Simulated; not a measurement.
## Ra (Im-3m, 1 atom in the cell): heat capacity C_V against temperature, fitted and tested on a withheld row

System: Ra (Im-3m, 1 atom in the cell), 1 Ra in the cell. Cell as run: a = 4.458, b = 4.458, c = 4.458 Å, angles 109.5, 109.5, 109.5°, 1 atoms. From the study “Ra (Im-3m, 1 atom in the cell): from the cell to its phonons”.

Method: DFT PBEsol, scalar-relativistic, plane waves, PAW. Settings shared by all rows: cutoff 540 eV, 12×12×12 k-mesh, 4×4×4 q-mesh, Methfessel-Paxton occupations, smearing width 0.2 eV. The volume was held at that of the database entry and not relaxed, so the modes belong to a cell under -0.38 GPa at this level. Spin-orbit coupling is left out, which can matter for the heavy elements here. These are harmonic frequencies at zero temperature: anharmonic shifts, linewidths and thermal expansion are left out.

Harmonic thermodynamic functions per atom, from the density of states. Interpolated from a 4×4×4 q mesh.

Results; the value marked ? is withheld:

| temperature (K) | heat capacity C_V (J/mol-atom/K) |
| --- | --- |
| 0 | 0.00 |
| 50 | 22.24 |
| 100 | 24.22 |
| 200 | 24.76 |
| 300 | 24.86 |
| 400 | ? |

Q: Choose a law, fit it, and give the withheld heat capacity C_V (temperature = 400 K).

**Law.** At high temperature the harmonic heat capacity approaches 3R as C_V = 3R (1 − Θ²/20T²), a straight line in 1/T², with Θ the second-moment Debye temperature. Only rows above 0.85 × 3R are used. In symbols, C_V = c0 + c1 (10⁴/T²), with heat capacity C_V in J/mol-atom/K.

**Fit.** Least squares on 4 rows: the means are 1.34028 for 10⁴/T² and 24.02 for the value; the sums about the means are Sxx = 9.88947 and Sxy = -6.64167. So c1 = Sxy/Sxx = -0.67159 and c0 = 24.02 − c1 × 1.34028 = 24.9201.

```
temperature (K)   10⁴/T²  computed     fit  computed − fit
             50        4     22.24  22.234           0.006
            100        1     24.22  24.249          -0.029
            200     0.25     24.76  24.752           0.008
            300  0.11111     24.86  24.845           0.015
```

The intercept, 24.92, stands against 3R = 24.94 J/(mol K). From the slope, Θ = √(−20 × 10⁴ c1 / c0) = 73.4 K. The 1/T⁴ term that the line leaves out flattens the slope, so this Θ is somewhat low.

**Prediction.** At temperature = 400 K, 10⁴/T² = 0.0625, so the law predicts 24.878 J/mol-atom/K. The computed value is 24.89 J/mol-atom/K, 0.012 above the prediction (under 0.1 % of it). The row lies beyond the fitted rows, so this is an extrapolation. The miss is smaller than the rms residual of the fit, 0.017.

Cost of the run (DFPT phonons, PBEsol, Ra, 1 atom, k-mesh 12×12×12, cutoff 540 eV, q-mesh 4×4×4): 1.7 min of wall time on 8 threads of Intel Xeon Platinum 8488C (Sapphire Rapids), shared host.

[Logs are printed without paths, hosts, clocks, repeated set-up lines and the standing remarks that a program may print on its own settings, such as how far it seeks lower states.]

[Hosts, paths, dates, database ids (printed as entryN), source tags and the programs' standing remarks are cut or masked in the printed files.]
